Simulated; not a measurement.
# Magnetic state of CoPd from several starts

Wanted: the moments of CoPd and the energy of each order that was tried.

Method: PBEsol; plane-wave spin-polarised DFT, collinear, default PAW files, self-consistent single point.

In doubt: couplings from runs with rigid moments are approximate, which bears on exchange couplings and what follows from them.

## Step 1: Starting point

Symmetry: R-3m, No. 166, trigonal system. The conventional cell has a = 2.692 Å, b = 2.692 Å, c = 12.882 Å, α = 90.00°, β = 90.00°, γ = 120.00°. Nearest to Co lie 6 Pd at 2.65 Å and 6 Co at 2.69 Å. Nearest to Pd lie 6 Co at 2.65 Å and 6 Pd at 2.69 Å. Farther neighbours are not listed.

## Step 2: Order 1, typed as ferro +

The first start has every moment pointing the same way.

input.yaml

```yaml
crystal:
  lattice:
    - [1.3459330638, 0.7770748167, 4.2939193827]
    - [-1.3459330638, 0.7770748167, 4.2939193827]
    - [0.0, -1.5541496334, 4.2939193827]
  atoms:
    - { symbol: Co, position: [0.0, 0.0, 0.0], spin: 2.0 }
    - { symbol: Pd, position: [0.5, 0.5, 0.5] }
magnetization:
  spin_polarized: true
kpoints:
  mp_grid: { grid: [20, 20, 20] }
hamiltonian:
  xc: pbesol
scf:
  occupations: { method: fermi_dirac, width: 0.15 }
  lower_state_search: "off"
checkpoint:
  write: ground.run
  compress: false
  write_wavefunctions: false
  write_every: 100000
```

Started as:

```console
$ dft run input.yaml --threads 2 --pin off --max-ram 5120MiB --backend cpu --events-out ev --progress --plain --runs-dir out
```

Numbers of over 12 decimals in the logs are rounded to 6 here.

Log:

```text
basis.fft_grid_basis auto: the FFT boxes are laid along the combinations [[1, 0, -1], [0, 1, -1], [0, 0, 1]] of the cell's own vectors, 2.692, 2.692 and 4.567 Å long. The dense box has 18×18×32 points. Along the cell's own vectors, as sized, it would have 32×32×32, 3.16 times as many. Of the 12 symmetry operations that the crystal satisfies within crystal.symmetry.tolerance (time reversal apart; of a slab, those that [...]
Engine: dft, aarch64-unknown-linux-gnu
Pseudopotentials: kind: paw
Pseudopotential: Co, paw, valence charge 17, recommended cutoff 420 eV (normal), Co.paw
Pseudopotential: Pd, paw, valence charge 18, recommended cutoff 420 eV (normal), Pd.paw
Functional definition: PBEsol
  exchange = pbesol_x
  correlation = pbesol_c
Crystal: 2 atoms, lattice volume = 26.946 Å³
Basis set: ecut = 420 eV, 537 PW (Γ), FFT grids on a1−a3, a2−a3, a3
Bands: 23, of which v1, the nominal top of the filled ones, is band 18 counted from 1 (17 counted from 0)
Symmetry: 12 space group operations
Space group: R-3m (ITA 166), of the structure as read, at distance tolerance 3.0e-5 Å
Magnetic group: BNS 166.97 (UNI 1327), of the structure as read, at distance tolerance 3.0e-5 Å
k-points: 781 of 8000
Non-local potential: Co, projectors of the file, l = 0: 3, l = 1: 2, l = 2: 3, l = 3: 1
Non-local potential: Pd, projectors of the file, l = 0: 2, l = 1: 2, l = 2: 2, l = 3: 1
PAW form: soft (Blöchl's): semilocal exchange-correlation on the pseudo side does not see the compensation charge
PAW frozen core: Co, regenerated for the run's functional, and the local potential with it (the file was generated under x = pbe(κ = 0.804, μ = 0.219515), c = pbe(β = 0.066725))
PAW frozen core: Pd, regenerated for the run's functional, and the local potential with it (the file was generated under x = pbe(κ = 0.804, μ = 0.219515), c = pbe(β = 0.066725))
PAW one-centre angular grid: Co, 590 points (default); XC on 64 Gauss nodes
PAW one-centre angular grid: Pd, 590 points (default); XC on 64 Gauss nodes
Initial density: superposition of atomic densities (chi_scale 0.1, normalization cell)
Starting moments: Σ|m| = 2 μB on 1 of 2 sites
Initial wavefunctions: pseudopotential atomic-orbital guess
Functional: x = pbesol(κ = 0.804, μ = 0.123457), c = pbesol(β = 0.046)
SCF iter   1: F=—  HF=-12009.255129 eV  |F-HF|=—  |Δ(HF+E_count)|=         —  Δρ=4.04e-1 (↑1.90e-1 ↓4.04e-1)  dr2=1.22e2  dr2_m=5.31e0  M=0.294 μB ∫|m|=0.338 μB  β_m=0.30  ethr=3.10e-3  ⟨swp⟩=5.0  Hψ=136355  notcnv=0
preconditioner: auto → none  [metal: Δε(μ)=0.001 eV  Ē_g=10.016 eV  σ=0.150 eV  W_gap=0.00  n_scr=8 (ndim 8)  ℏωp=31.2 eV  f_vac=0.000  D(μ)=2.39/eV (n_scr^D=28)  sad-step TF]
SCF iter   2: F=—  HF=-12002.475770 eV  |F-HF|=—  |Δ(HF+E_count)|=    6.78e0  Δρ=2.41e-1 (↑1.81e-1 ↓2.41e-1)  dr2=2.86e1  dr2_m=3.09e-1  M=1.810 μB ∫|m|=1.842 μB  β_m=1.00  ethr=3.10e-3  ⟨swp⟩=3.2  Hψ=92213  notcnv=0
SCF iter   3: F=—  HF=-11999.354612 eV  |F-HF|=—  |Δ(HF+E_count)|=    3.12e0  Δρ=5.57e-2 (↑3.50e-2 ↓5.57e-2)  dr2=9.59e-1  dr2_m=2.07e-1  M=2.062 μB ∫|m|=2.138 μB  β_m=1.00  ethr=3.10e-3  ⟨swp⟩=3.0  Hψ=89234  notcnv=0
SCF iter   4: F=—  HF=-11999.278604 eV  |F-HF|=—  |Δ(HF+E_count)|=   7.60e-2  Δρ=2.10e-2 (↑1.86e-2 ↓2.10e-2)  dr2=1.92e-1  dr2_m=4.25e-3  M=2.089 μB ∫|m|=2.201 μB  β_m=1.00  ethr=2.74e-3  ⟨swp⟩=2.0  Hψ=54046  notcnv=0  defer=33
SCF iter   5: F=—  HF=-11999.358959 eV  |F-HF|=—  |Δ(HF+E_count)|=   8.04e-2  Δρ=5.29e-3 (↑4.44e-3 ↓5.29e-3)  dr2=9.32e-3  dr2_m=8.53e-4  M=2.093 μB ∫|m|=2.226 μB  β_m=0.30  ethr=5.49e-4  ⟨swp⟩=2.7  Hψ=63893  notcnv=0  defer=33
Mixer restart at iter 5: flushing history
spin-set hold released at iteration 5 (site moments contracting): the magnetisation degrees of freedom join the quasi-Newton model from the next iteration; the mixer history was flushed
SCF iter   6: F=—  HF=-11999.404938 eV  |F-HF|=—  |Δ(HF+E_count)|=   4.60e-2  Δρ=5.98e-3 (↑3.28e-3 ↓5.98e-3)  dr2=6.68e-3  dr2_m=2.75e-3  M=2.116 μB ∫|m|=2.258 μB  β_m=0.60  ethr=2.66e-5  ⟨swp⟩=1.9  Hψ=49120  notcnv=0  defer=33
SCF iter   7: F=—  HF=-11999.551039 eV  |F-HF|=—  |Δ(HF+E_count)|=   1.46e-1  Δρ=5.63e-2 (↑2.04e-2 ↓5.63e-2)  dr2=1.82e0  dr2_m=9.29e-2  M=1.989 μB ∫|m|=2.168 μB  β_m=0.38  ethr=1.91e-5  ⟨swp⟩=2.1  Hψ=72353  notcnv=0  defer=33  recentre
SCF iter   8: F=—  HF=-11999.461636 eV  |F-HF|=—  |Δ(HF+E_count)|=   8.94e-2  Δρ=1.76e-2 (↑3.93e-3 ↓1.76e-2)  dr2=8.58e-2  dr2_m=2.19e-2  M=2.197 μB ∫|m|=2.371 μB  β_m=0.39  ethr=1.91e-5  ⟨swp⟩=2.0  Hψ=84280  notcnv=0  defer=31
SCF iter   9: F=—  HF=-11999.457942 eV  |F-HF|=—  |Δ(HF+E_count)|=   3.69e-3  Δρ=4.89e-3 (↑3.20e-3 ↓4.89e-3)  dr2=7.61e-3  dr2_m=3.26e-3  M=2.181 μB ∫|m|=2.362 μB  β_m=0.37  ethr=1.91e-5  ⟨swp⟩=2.0  Hψ=45072  notcnv=0  defer=31
SCF iter  10: F=—  HF=-11999.457592 eV  |F-HF|=—  |Δ(HF+E_count)|=   3.50e-4  Δρ=1.21e-3 (↑8.66e-4 ↓1.21e-3)  dr2=1.92e-4  dr2_m=2.51e-4  M=2.177 μB ∫|m|=2.362 μB  β_m=0.50  ethr=1.91e-5  ⟨swp⟩=1.0  Hψ=35895  notcnv=0  defer=31
SCF iter  11: F=—  HF=-11999.457613 eV  |F-HF|=—  |Δ(HF+E_count)|=   2.05e-5  Δρ=8.43e-4 (↑2.30e-4 ↓8.43e-4)  dr2=2.79e-4  dr2_m=2.72e-5  M=2.175 μB ∫|m|=2.362 μB  β_m=0.52  ethr=5.48e-7  ⟨swp⟩=2.2  Hψ=52864  notcnv=0  defer=31
SCF iter  12: F=—  HF=-11999.457605 eV  |F-HF|=—  |Δ(HF+E_count)|=   7.58e-6  Δρ=5.18e-4 (↑1.66e-4 ↓5.18e-4)  dr2=1.16e-4  dr2_m=8.77e-6  M=2.175 μB ∫|m|=2.363 μB  β_m=0.68  ethr=5.48e-7  ⟨swp⟩=1.0  Hψ=35895  notcnv=0  defer=31
SCF iter  13: F=—  HF=-11999.457600 eV  |F-HF|=—  |Δ(HF+E_count)|=   5.53e-6  Δρ=1.20e-4 (↑3.16e-5 ↓1.20e-4)  dr2=6.09e-6  dr2_m=5.49e-7  M=2.176 μB ∫|m|=2.364 μB  β_m=0.77  ethr=3.31e-7  ⟨swp⟩=1.0  Hψ=35895  notcnv=0  defer=31
SCF iter  14: F=—  HF=-11999.457595 eV  |F-HF|=—  |Δ(HF+E_count)|=   4.85e-6  Δρ=1.29e-5 (↑2.27e-6 ↓1.29e-5)  dr2=6.72e-8  dr2_m=8.26e-9  M=2.177 μB ∫|m|=2.364 μB  β_m=0.87  ethr=2.86e-10  ⟨swp⟩=2.0  Hψ=95214  notcnv=0
SCF iter  15: F=-11999.457595 eV  HF=-11999.457595 eV  |F-HF|=8.88e-9  |Δ(HF+E_count)|=   1.51e-9  Δρ=4.55e-6 (↑9.01e-7 ↓4.55e-6)  dr2=9.76e-9  dr2_m=8.75e-10  M=2.177 μB ∫|m|=2.364 μB  ethr=1.92e-10  ⟨swp⟩=1.0  Hψ=78079  notcnv=0
SCF 1 converged in 15 iterations: F = -11999.457595 eV  dr2 = 9.76e-9
  greatest PAW one-centre occupation: 1.002 electrons in one spin orbital (limit 2), on the Co atom at site 0 (counted from 0), in its partial waves of l = 1
SCF converged after 15 iterations
Magnetization: 2.1765 μB (18.5883 up, 16.4117 down)
Absolute magnetization: 2.3640 μB (∫|ρ↑−ρ↓|, with the PAW one-centre terms)
Spin contamination: 0.0687 ħ² per cell (⟨S²⟩ above its minimum at these occupations)
Per-site moments (μB) at R_I (Å): [(1.963865, 1.093305), (0.297102, 1.093305)]
Free energy (F): -11999.457595 eV
Harris-Foulkes:  -11999.457595 eV  (|F-HF|=8.88e-9)
Internal energy: -11999.272279 eV  (E = F + TS)
E sigma→0 (E₀):  -11999.364937 eV
Entropy (-TS):   -0.185316 eV (-92.658 meV/atom)
Fermi energy:    18.354308 eV
--- Per-component energies (eV) ---
  E_band       = -419.501037
  E_kinetic    = 962.607253
  E_local      = -4758.864951  (includes V_loc(G=0)·N_el)
  E_nonlocal   = 677.339189
  E_hartree    = 1965.154309
  E_xc         = -323.867738
  E_vxc        = -413.590794  (∫ρ·V_xc dr)
  E_paw        = -5167.992159  (= ΣΔE_a)
  E_vpaw       = -817.298550  (= ΣTr[D̂ρ^β])
  E_aug_tail   = 0.000257  (compensation charges beyond the density's cutoff)
  E_ewald      = -5354.139383
  E_core_change = 0.490943  (= ΣΔE_core)
  E_smearing   = -0.185316  (= −TS)
  E_closure    = 0.000000  (closes the sum)
  Σ components = -11999.457595   (vs F -11999.457595, Δ=0.00e0)
```

Run time: 35 s. Hardware: 2 threads of Arm Neoverse V2, shared host; peak memory 0.86 GiB.

Site moment by atom:

```csv
atom,site moment (μB)
Co1,1.96
Pd2,0.30
```

The run ends ferromagnetic, with moments up to 1.96 μB.

## Step 3: Run 2 (antiferro q=(0,0,1/2) +−)

Wavevectors q are in fractions of the reciprocal vectors of the first cell as typed.

Opposed moments come next; the k mesh has the same density, so that energies compare.

The cell is doubled to 4 atoms to hold this order.

input.yaml, the sections that differ from step 2:

```yaml
crystal:
  lattice:
    - [1.3459330638, 0.7770748167, 4.2939193827]
    - [-1.3459330638, 0.7770748167, 4.2939193827]
    - [0.0, -3.1082992668, 8.5878387654]
  atoms:
    - { symbol: Co, position: [0.0, 0.0, 0.0], spin: 2.0 }
    - { symbol: Co, position: [0.0, 0.0, 0.5], spin: -2.0 }
    - { symbol: Pd, position: [0.5, 0.5, 0.25] }
    - { symbol: Pd, position: [0.5, 0.5, 0.75] }
kpoints:
  mp_grid: { grid: [20, 20, 10] }
# magnetization, hamiltonian, scf, checkpoint: as in step 2
```

Log:

```text
[...]
band count auto-derived: 46 (N_el = 70.0; filled up to band 35; 45 by the electrons, moments and atoms)
[...]
Crystal: 4 atoms, lattice volume = 53.892 Å³
Basis set: ecut = 420 eV, 1055 PW (Γ), FFT grids on a1−a2, a2, −a1−a2+a3
Bands: 46, of which v1, the nominal top of the filled ones, is band 35 counted from 1 (34 counted from 0)
Symmetry: 4 space group operations
[...]
k-points: 1062 of 4000
[...]
Starting moments: Σ|m| = 4 μB on 2 of 4 sites
Starting magnetic order: antiferromagnet; a translation exchanges its spin sublattices: spin-degenerate at every k-point
[...]
SCF iter   1: F=—  HF=-24018.558504 eV  |F-HF|=—  |Δ(HF+E_count)|=         —  Δρ=3.14e-1 (↑3.14e-1 ↓3.14e-1)  dr2=2.43e2  dr2_m=1.04e1  M=0.000 μB ∫|m|=0.535 μB  β_m=0.30  ethr=3.10e-3  ⟨swp⟩=5.4  Hψ=165434  notcnv=0  defer=1011
[...]
spin=Collinear: Kerker preconditioning applied to the charge; magnetization (m = ρ↑ − ρ↓) channel mixes plain (no charge-response kernel on spin).
SCF iter   2: F=—  HF=-24004.913925 eV  |F-HF|=—  |Δ(HF+E_count)|=    1.36e1  Δρ=2.15e-1 (↑2.15e-1 ↓2.15e-1)  dr2=5.91e1  dr2_m=4.45e-1  M=0.000 μB ∫|m|=3.498 μB  β_m=1.00  ethr=3.10e-3  ⟨swp⟩=4.0  Hψ=123411  notcnv=0  defer=1802
[...]
SCF iter  25: F=-23998.572794 eV  HF=-23998.572794 eV  |F-HF|=8.59e-10  |Δ(HF+E_count)|=   2.67e-7  Δρ=6.66e-7 (↑6.66e-7 ↓6.66e-7)  dr2=1.05e-9  dr2_m=4.73e-11  M=0.000 μB ∫|m|=3.659 μB  ethr=2.70e-11  ⟨swp⟩=1.0  Hψ=140320  notcnv=0
SCF 1 converged in 25 iterations: F = -23998.572794 eV  dr2 = 1.05e-9
[...]
SCF converged after 25 iterations
an eigenvalue changed by more than its tolerance at an iteration that met the thresholds in force, so the SCF went on 2 times, its first undamped step at iteration 23: the last check found none over its tolerance
Magnetization: 0.0000 μB (35.0000 up, 35.0000 down)
Absolute magnetization: 3.6725 μB (∫|ρ↑−ρ↓|, with the PAW one-centre terms)
[...]
Per-site moments (μB) at R_I (Å): [(1.742743, 1.093305), (-1.742743, 1.093305), (-8.181719725315899e-17, 1.093305), (8.982954385401906e-17, 1.093305)]
Free energy (F): -23998.572794 eV
[...]
Internal energy: -23998.037311 eV  (E = F + TS)
E sigma→0 (E₀):  -23998.305053 eV
Entropy (-TS):   -0.535483 eV (-133.871 meV/atom)
Fermi energy:    18.324388 eV
[...]
```

Wall time 2.9 min (2 threads); peak memory 2.6 GiB.

Site moment by atom:

```csv
atom,site moment (μB)
Co1,1.74
Co2,-1.74
Pd3,0.00
Pd4,0.00
```

The run ends antiferromagnetic, with moments up to 1.74 μB, 85.6 meV an atom above the first run in free energy.

## Step 4: Start 3: antiferro q=(1/2,1/2,1/2) +−

A self-consistent run from these starting moments shows which magnetic state they lead to.

This order needs a doubled cell of 4 atoms.

This run holds the same structure in another cell (a 4.567 → 9.133 Å, b 4.567 → 8.727 Å, c 9.133 → 8.727 Å, α 34.3 → 17.7°, β 34.3 → 17.1°, γ 34.3 → 17.1°).

input.yaml, the sections that differ from step 3:

```yaml
crystal:
  lattice:
    - [2.6918661276, 1.5541496334, 8.5878387654]
    - [0.0, 1.5541496334, 8.5878387654]
    - [1.3459330638, -0.7770748167, 8.5878387654]
  atoms:
    - { symbol: Co, position: [0.0, 0.0, 0.0], spin: 2.0 }
    - { symbol: Co, position: [0.5, 0.0, 0.0], spin: -2.0 }
    - { symbol: Pd, position: [0.75, 0.5, 0.5] }
    - { symbol: Pd, position: [0.25, 0.5, 0.5] }
kpoints:
  mp_grid: { grid: [10, 20, 20] }
# magnetization, hamiltonian, scf, checkpoint: as in step 3
```

Log:

```text
[...]
Crystal: 4 atoms, lattice volume = 53.892 Å³
Basis set: ecut = 420 eV, 1067 PW (Γ), FFT grids on a1−a3, a2−a3, a3
Bands: 46, of which v1, the nominal top of the filled ones, is band 35 counted from 1 (34 counted from 0)
[... 1 set-up line as in the run before ...]
[...]
k-points: 396 of 4000
[...]
Starting moments: Σ|m| = 4 μB on 2 of 4 sites
[...]
Absolute magnetization: 4.0203 μB (∫|ρ↑−ρ↓|, with the PAW one-centre terms)
[...]
Per-site moments (μB) at R_I (Å): [(1.907245, 1.093305), (-1.907245, 1.093305), (-5.901833382224403e-16, 1.093305), (-8.266419997547505e-16, 1.093305)]
Free energy (F): -23998.788430 eV
[...]
Internal energy: -23998.320955 eV  (E = F + TS)
E sigma→0 (E₀):  -23998.554692 eV
Entropy (-TS):   -0.467475 eV (-116.869 meV/atom)
Fermi energy:    18.358244 eV
[...]
[key lines of the parts left out:]
SCF converged after 21 iterations
Magnetization: 0.0000 μB (35.0000 up, 35.0000 down)
```

Elapsed: 52 s, on 2 threads; peak memory 1.2 GiB.

Site moment by atom:

```csv
atom,site moment (μB)
Co1,1.91
Co2,-1.91
Pd3,0.00
Pd4,0.00
```

The run ends antiferromagnetic, with moments up to 1.91 μB, 31.7 meV an atom above the first run in free energy.

## Step 5: Order 4, typed as antiferro q=(0,1/2,1/2) +−

A self-consistent run from these starting moments shows which magnetic state they lead to.

This order needs a doubled cell of 4 atoms.

This run holds the same structure in another cell (a 9.133 → 4.567 Å, b 8.727 → 9.133 Å, α 17.7 → 17.1°, β 17.1 → 30.2°, γ 17.1 → 34.3°).

input.yaml, the sections that differ from step 4:

```yaml
crystal:
  lattice:
    - [1.3459330638, 0.7770748167, 4.2939193827]
    - [-2.6918661276, 1.5541496334, 8.5878387654]
    - [-1.3459330638, -0.7770748167, 8.5878387654]
  atoms:
    - { symbol: Co, position: [0.0, 0.0, 0.0], spin: 2.0 }
    - { symbol: Co, position: [0.0, 0.5, 0.0], spin: -2.0 }
    - { symbol: Pd, position: [0.5, 0.0, 0.5] }
    - { symbol: Pd, position: [0.5, 0.5, 0.5] }
kpoints:
  mp_grid: { grid: [20, 10, 20] }
# magnetization, hamiltonian, scf, checkpoint: as in step 4
```

Log:

```text
[...]
Crystal: 4 atoms, lattice volume = 53.892 Å³
Basis set: ecut = 420 eV, 1053 PW (Γ), FFT grids on a1, a2−a3, −2a1+a3
Bands: 46, of which v1, the nominal top of the filled ones, is band 35 counted from 1 (34 counted from 0)
[... 1 set-up line as in the run before ...]
[...]
k-points: 1112 of 4000
[...]
Starting moments: Σ|m| = 4 μB on 2 of 4 sites
[...]
Absolute magnetization: 3.6196 μB (∫|ρ↑−ρ↓|, with the PAW one-centre terms)
[...]
Per-site moments (μB) at R_I (Å): [(1.674810, 1.093305), (-1.674810, 1.093305), (-0.081345, 1.093305), (0.081345, 1.093305)]
Free energy (F): -23998.490660 eV
[...]
Internal energy: -23997.910929 eV  (E = F + TS)
E sigma→0 (E₀):  -23998.200794 eV
Entropy (-TS):   -0.579731 eV (-144.933 meV/atom)
Fermi energy:    18.298851 eV
[...]
[key lines of the parts left out:]
SCF converged after 24 iterations
Magnetization: 0.0000 μB (35.0000 up, 35.0000 down)
```

It took 2.7 min on 2 threads; peak memory 2.7 GiB; 5.1 min of CPU time.

The run ends antiferromagnetic, with moments up to 1.67 μB, 106 meV an atom above the first run in free energy.

## Step 6: Energies of the orders

Lowest of the starts tried; no proof of the ground state. Ranking, by row:

```csv
typed order,final state,order kept,energy over the lowest (meV an atom),energy (meV a magnetic atom),largest moment (μB),net moment (μB a cell),atoms
ferro +,ferromagnetic,yes,0,0,1.964,2.177,2
"antiferro q=(1/2,1/2,1/2) +-",antiferromagnetic,yes,31.69,63.38,1.907,0,4
"antiferro q=(0,0,1/2) +-",antiferromagnetic,yes,85.6,171.2,1.743,0,4
"antiferro q=(0,1/2,1/2) +-",antiferromagnetic,yes,106.1,212.3,1.675,0,4
```

## Step 7: Do the couplings give these energies?

Couplings from a run on the lowest state (rigid moments), the nearest shells, then any above a tenth of the largest J:

```csv
pair,distance (Å),mean J (meV),range within the shell (meV)
Co–Co,2.69,17.7,0
Co–Co,4.57,3.82,0
Co–Co,4.66,1.34,0
Co–Co,5.30,-1.59,0
Co–Co,5.38,0.0594,0
Co–Co,5.95,0.415,0
Co–Co,7.06,0.00485,0
Co–Co,7.12,-0.135,0
```

With E = −Σ J e·e over ordered pairs, summed pair by pair out to 11.73 Å, the orders cost (meV a magnetic atom):

```csv
typed order,self-consistent,from the couplings
ferro +,0.0,0.0
"antiferro q=(1/2,1/2,1/2) +-",63.4,42.5
"antiferro q=(0,0,1/2) +-",171.2,149.7
"antiferro q=(0,1/2,1/2) +-",212.3,184.8
```

## Step 8: Summary of results

```yaml
lowest_state_found: ferromagnetic (typed ferro +)
largest_site_moment_in_that_state: 1.96 μB
net_moment_a_cell_in_that_state: 2.18 μB
next_state: antiferromagnetic, 63.4 meV a magnetic atom higher
```

Of the runs that finished, the ferromagnetic state from the start «ferro +» lies lowest, with moments up to 1.96 μB, 63 meV a magnetic atom below the next, an antiferromagnetic state. The couplings rank the orders as the self-consistent runs do; the largest miss is 27.5 meV, on an order at 212 meV. These are free energies at a smearing of 0.15 eV; extrapolated to zero width the step to the next state is 87.6 meV a magnetic atom.

To bear in mind: Only free energies at a smearing of 0.15 eV are compared; with states at the Fermi level the differences shift at zero width. Only 4 distinct collinear end states were compared; further patterns, canted and longer-period orders are not in the ranking. The cell is a computed entry of a database, at its computed volume; whether it is the phase that this substance takes at low temperature was not checked, so the results belong to this structure alone. The program's own search for lower states was off in the run that this rests on.

[Logs and program files are shortened in this print: banners, set-up blocks, solver, clock and traceback lines can be left out without a mark of their own.]

[Logs are printed without paths, hosts, clocks, repeated set-up lines and the standing remarks that a program may print on its own settings, such as how far it seeks lower states.]

[Hosts, paths, dates, database ids (printed as entryN), source tags and the programs' standing remarks are cut or masked in the printed files.]

[Where a cell is said to come from a database of computed structures, the database is the Materials Project.]
